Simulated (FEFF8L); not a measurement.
# Correlated Debye estimate of σ² and EXAFS damping for the first S–Mg shell in MgS

In rock-salt MgS each S atom has six Mg neighbours, and the S K-edge EXAFS of that shell fades as thermal motion blurs the S–Mg distance. Anyone planning such a measurement needs to know how far in wavenumber the signal is worth recording. Displacements from diffraction do not settle this, since they describe each atom's motion about its own site, whereas EXAFS responds to the motion of one atom relative to the other. We therefore estimate the relative fluctuation, the part removed by correlated motion, and the damping that follows.

## From the EXAFS signal to a displacement correlation

For single scattering from a shell of $N$ atoms at distance $R$,

$$\chi(k)\propto \frac{N f(k)}{kR^2}\,e^{-2R/\lambda}\,e^{-2k^2\sigma^2}\sin\left(2kR+\phi(k)\right),$$

where $f$ and $\phi$ are the scattering amplitude and phase, and $\lambda$ is the electron's mean free path. The factor $e^{-2k^2\sigma^2}$ assumes a Gaussian distribution of distances, as in a harmonic crystal. For small displacements only motion along the bond changes the distance to first order, so

$$\sigma^2=\left\langle[(\mathbf u_b-\mathbf u_a)\cdot\hat{\mathbf R}]^2\right\rangle=\langle u_a^2\rangle+\langle u_b^2\rangle-2\langle u_au_b\rangle .$$

The Debye model replaces the true vibrations by isotropic plane waves with a single sound velocity, cut off at $k_D$. With $w$ the frequency divided by its maximum,

$$\langle u_iu_j\rangle=\frac{3\hbar^2}{2k_B\theta_D\sqrt{M_iM_j}}\int_0^1 w\coth\left(\frac{w\theta_D}{2T}\right)\frac{\sin(wx)}{wx}\,dw,$$

$$x=k_DR_{ij},\qquad k_D=\frac{(9\pi/2)^{1/3}}{r_s}.$$

The factor $\sin(wx)/(wx)$ is the cosine of the phase difference between the two sites, averaged over wave directions. It equals one for an atom paired with itself.

For $T$ of the order of $\theta_D$ we use $\coth y\approx 1/y+y/3$. The self and cross integrals become

$$I_0=\frac{2T}{\theta_D}+\frac{\theta_D}{18T},$$

$$I_1=\frac{2T}{\theta_D}\frac{\mathrm{Si}(x)}{x}+\frac{\theta_D}{6T}\,\frac{\sin x-x\cos x}{x^3}.$$

The first term of each is classical and the second is the leading quantum correction. The series for $\coth y$ converges only for $y<\pi$, so the expansion must not be carried to low temperatures.

## The S–Mg pair at 300 K

Atom $a$ is S and atom $b$ is Mg. Starting structures of one or more of the runs used here were taken from the Crystallography Open Database.

| quantity | symbol | value | unit | origin |
| --- | --- | --- | --- | --- |
| distance to the first shell (6 Mg atoms) | $R$ | 2.602 | Å | from the cell |
| distance to the next shell among the single-scattering paths kept | $R_2$ | 3.679 | Å | from the cell |
| mass of S | $M_a$ | 32.06 | u | tabulated atomic mass (pymatgen's element data) |
| mass of Mg | $M_b$ | 24.3 | u | tabulated atomic mass (pymatgen's element data) |
| temperature | $T$ | 300 | K | setting of the run |
| Debye temperature, an assumed value | $\theta_D$ | 480 | K | setting of the run |
| radius that the program uses for the Debye wavenumber (mean Norman radius of the atoms, which needn't equal the radius of the cell's volume an atom) | $r_s$ | 1.607 | Å | from the cell given to the run |
| upper end of the k range | $k_{\max}$ | 13 | 1/Å | setting of the run |

Constants: $u$ = 1.6605×10⁻²⁷ kg; $\hbar$ = 1.0546×10⁻³⁴ J s; $k_B$ = 1.3806×10⁻²³ J/K.

**Prefactor.** With the masses kept in atomic mass units and $10^{20}$ converting m² to Å²,

$$A=\frac{3\hbar^2}{2k_B\theta_D u}=\frac{3(1.0546\times10^{-34})^2}{2(1.3806\times10^{-23})(480)(1.6605\times10^{-27})}\times10^{20}=0.1516\ \text{Å}^2\,\text{u}.$$

**Uncorrelated motion.** The self integral is

$$I_0=\frac{2\times300}{480}+\frac{480}{18\times300}=1.250+0.08889=1.339,$$

so the motion is mostly classical. The two atoms together give

$$\langle u_a^2\rangle+\langle u_b^2\rangle=0.1516\times1.339\left(\frac1{32.06}+\frac1{24.30}\right)=0.0147\ \text{Å}^2.$$

**Correlation.** The Debye wavenumber times the bond length is

$$x=\frac{(9\pi/2)^{1/3}}{1.607}\times2.602=3.915.$$

This can be checked from the geometry. In rock salt the volume per atom is $R^3$, and a Debye sphere based on that volume gives $x=(6\pi^2)^{1/3}\approx3.9$ for any lattice constant.

The sine integral $\mathrm{Si}(x)=\int_0^x(\sin t/t)\,dt$ is read from tables or found by Simpson's rule. Ten equal strips suffice, with the integrand set to one at $t=0$. The result is $\mathrm{Si}(3.915)=1.774$. With angles in radians, $\sin x-x\cos x=2.103$, and

$$I_1=1.250\times\frac{1.774}{3.915}+\frac{480}{6\times300}\times\frac{2.103}{3.915^3}=0.5758.$$

The correlation term is then

$$2\langle u_au_b\rangle=\frac{2\times0.1516\times0.5758}{\sqrt{32.06\times24.30}}=0.00625\ \text{Å}^2.$$

**Relative displacement.** Subtraction gives

$$\sigma^2=0.0147-0.00625=0.00845\ \text{Å}^2.$$

Correlated motion thus removes about 43 % of the uncorrelated sum.

**Reach in $k$.** The thermal factor falls to $1/e$ at

$$k_{1/e}=\frac1{\sqrt{2\sigma^2}}=\frac1{\sqrt{2\times0.00845}}=7.69\ \text{Å}^{-1},$$

and at the end of the range it is

$$e^{-2k_{\max}^2\sigma^2}=e^{-2\times13.00^2\times0.00845}=0.057.$$

The shell is therefore strong to about 8 Å⁻¹ and survives only as a weak tail at 13 Å⁻¹. The tail is weaker still in the raw signal, because of the factor $1/k$ and because a light atom such as Mg scatters back little at high $k$. Weighting the data by a power of $k$ restores the visible amplitude but raises the noise equally.

**Separation from the next shell.** Two shells are resolved if their distances differ by more than $\pi/(2\Delta k)$, where $\Delta k$ is the length of the $k$ range. If the range began at zero, this limit would be

$$\delta R=\frac{\pi}{2\times13.00}=0.12\ \text{Å}.$$

A real range starts higher and resolves less, but the next shell lies 1.077 Å further out, so the first remains well separated.

| step | symbol | value | unit |
| --- | --- | --- | --- |
| prefactor 3ħ²/(2k_Bθ u) | $A$ | 0.1516 | Å² u |
| self integral | $I_0$ | 1.339 | – |
| sum of the two uncorrelated terms | $\langle u_a^2\rangle + \langle u_b^2\rangle$ | 0.0147 | Å² |
| Debye wavenumber times distance | $x$ | 3.915 | – |
| sine integral at x | $\mathrm{Si}(x)$ | 1.774 | – |
| cross integral, with its first quantum correction | $I_1$ | 0.5758 | – |
| correlation term | $2\langle u_au_b\rangle$ | 0.00625 | Å² |
| mean-square relative displacement | $\sigma^2$ | 0.00845 | Å² |
| wavenumber at which the damping reaches 1/e | $k_{1/e}$ | 7.69 | 1/Å |
| damping at the end of the range | $e^{-2k_{\max}^2\sigma^2}$ | 0.057 | – |
| resolution if the range began at zero | $\delta R$ | 0.12 | Å |

## What the comparison tests

| quantity | estimate | reference | unit | estimate less reference |
| --- | --- | --- | --- | --- |
| σ², against the program's numerical integration of the correlated Debye model | 0.00845 | 0.00842 (a) | Å² | +3.0×10⁻⁵ (+0.4 %) |
| uncorrelated sum, against the same | 0.0147 | 0.00842 (a) | Å² | +0.00628 (+75 %) |
| distance, against the position of the peak in the Fourier transform of the computed k²χ(k), uncorrected for phase | 2.602 | 2.23 (a) | Å | +0.372 |

(a) Full calculation: FEFF8L 8.5L, real-space Green's function EXAFS, muffin-tin potentials, multiple-scattering path expansion.

The reference for $\sigma^2$ is the EXAFS program's numerical integration of the same correlated Debye model. The difference of $3.0\times10^{-5}$ Å² is smaller than the rounding of the uncorrelated sum, so the two agree. This confirms the high-temperature expansion. It does not test the value for real MgS, because both sides assume the same Debye temperature.

The 75 % excess of the uncorrelated sum has a different meaning: it is the error made by putting independent atomic displacements, as diffraction gives them, into the EXAFS damping.

For the crystal itself, the assumed $\theta_D$ matters far more than the expansion. In the classical terms $\sigma^2\propto T/\theta_D^2$, so a Debye temperature 10 % too high makes $\sigma^2$ too small by nearly a fifth and $k_{1/e}$ too large by nearly a tenth.

The model also has a fault that no choice of $\theta_D$ cures. It makes each atom's mean-square displacement inversely proportional to its mass, and so gives Mg about 1.3 times the value for S. In a classical harmonic crystal the distribution of positions depends on the potential energy alone, and the masses drop out. The split between S and Mg is thus an artefact of carrying a one-mass model over to a compound. Its effect on $\sigma^2$ cannot be signed without the force constants.

The distance row is not a test of the bond length, which was an input to the run. The Fourier transform was not corrected for the scattering phase. A phase that falls roughly linearly with $k$ shifts the peak inwards by half its slope, so the shortfall of 0.37 Å corresponds to a fall of about 0.7 rad per Å⁻¹. Reading the peak position as the S–Mg distance would make the bond too short by that 0.37 Å.

Cost of the run (FEFF8L, EXAFS paths, MgS, core hole full): 11 s of wall time on 1 thread of AMD EPYC 7R43 (Zen 3), shared host.
